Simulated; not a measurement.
## Re (P6_3/mmc, 2 atoms in the cell): energy less the reference against strain, fitted and tested on a withheld row

System: Re (P6_3/mmc, 2 atoms in the cell), 2 Re in the cell. From the study “Re (P6_3/mmc, 2 atoms in the cell) under biaxial strain in the (0001) plane, that of a and b”.

Method: DFT PBEsol, scalar-relativistic, plane waves, PAW; PAW set soft_1. Settings shared by all rows: cutoff 420 eV. Spin-orbit coupling is left out, which can matter for the heavy elements here. The PAW files were made for PBE; the program adapts parts of them to the functional of the run, but their partial waves stay those of PBE, an approximation that was not tested in this session. Only the zone centre was solved, so an instability at another wavevector cannot show here.

Stress is positive in compression; energies are extrapolated to zero smearing, and E0 is that at rest; the edges not held and the atoms are relaxed in each cell; all runs use 18×18×12 k points and Methfessel-Paxton smearing of 0.2 eV.

The table, with one value held back:

```
strain (%)  energy less the reference (meV/atom)
        -4                                 135.2
        -3                                  73.3
        -2                                  31.1
        -1                                   7.3
         0                                   0.0
         1                                   6.8
         2                                  26.0
         3                                     ?
         4                                  95.5
```

Fit the rows given and predict the energy less the reference at strain = 3 %.

**Law.** Counted from rest, the energy starts with the square of the strain, and a cubic term holds the first anharmonic part. In symbols, E = c2 x² + c3 x³, x in %, with energy less the reference in meV/atom.

**Fit.** Least squares on 7 rows gives c2 = 7.2057 and c3 = -0.31049.

```
strain (%)  computed     fit  computed − fit
        -4     135.2  135.16            0.04
        -3      73.3   73.23            0.07
        -2      31.1   31.31           -0.21
        -1       7.3    7.52           -0.22
         1       6.8    6.90           -0.10
         2      26.0   26.34           -0.34
         4      95.5   95.42            0.08
```

The cubic term is negative, so stretching costs less than compression of the same size.

**Prediction.** At strain = 3 % the law predicts 56.47 meV/atom. The computed value is 55.9 meV/atom, 0.57 below the prediction. The row lies between fitted rows, so this is an interpolation. The miss is 3.2 times the rms residual of the fit, 0.18.

Wall times in the study that this comes from, which may hold more runs than are used here (PBEsol, Re, 2 atoms, cutoff 420 eV), all on 4 threads of Intel Xeon at 2.50GHz (Skylake/Cascade Lake), shared host:

| run | k-mesh | runs | wall time |
| --- | --- | --- | --- |
| cell relaxation | 18×18×10 | 1 | 19 s |
| cell relaxation | 18×18×12 | 9 | 16 to 28 s each |
| DFPT phonons | 18×18×12 | 9 | 47 to 71 s each |

[Logs are printed without paths, hosts, clocks, repeated set-up lines and the standing remarks that a program may print on its own settings, such as how far it seeks lower states.]

[Hosts, paths, dates, database ids (printed as entryN), source tags and the programs' standing remarks are cut or masked in the printed files.]
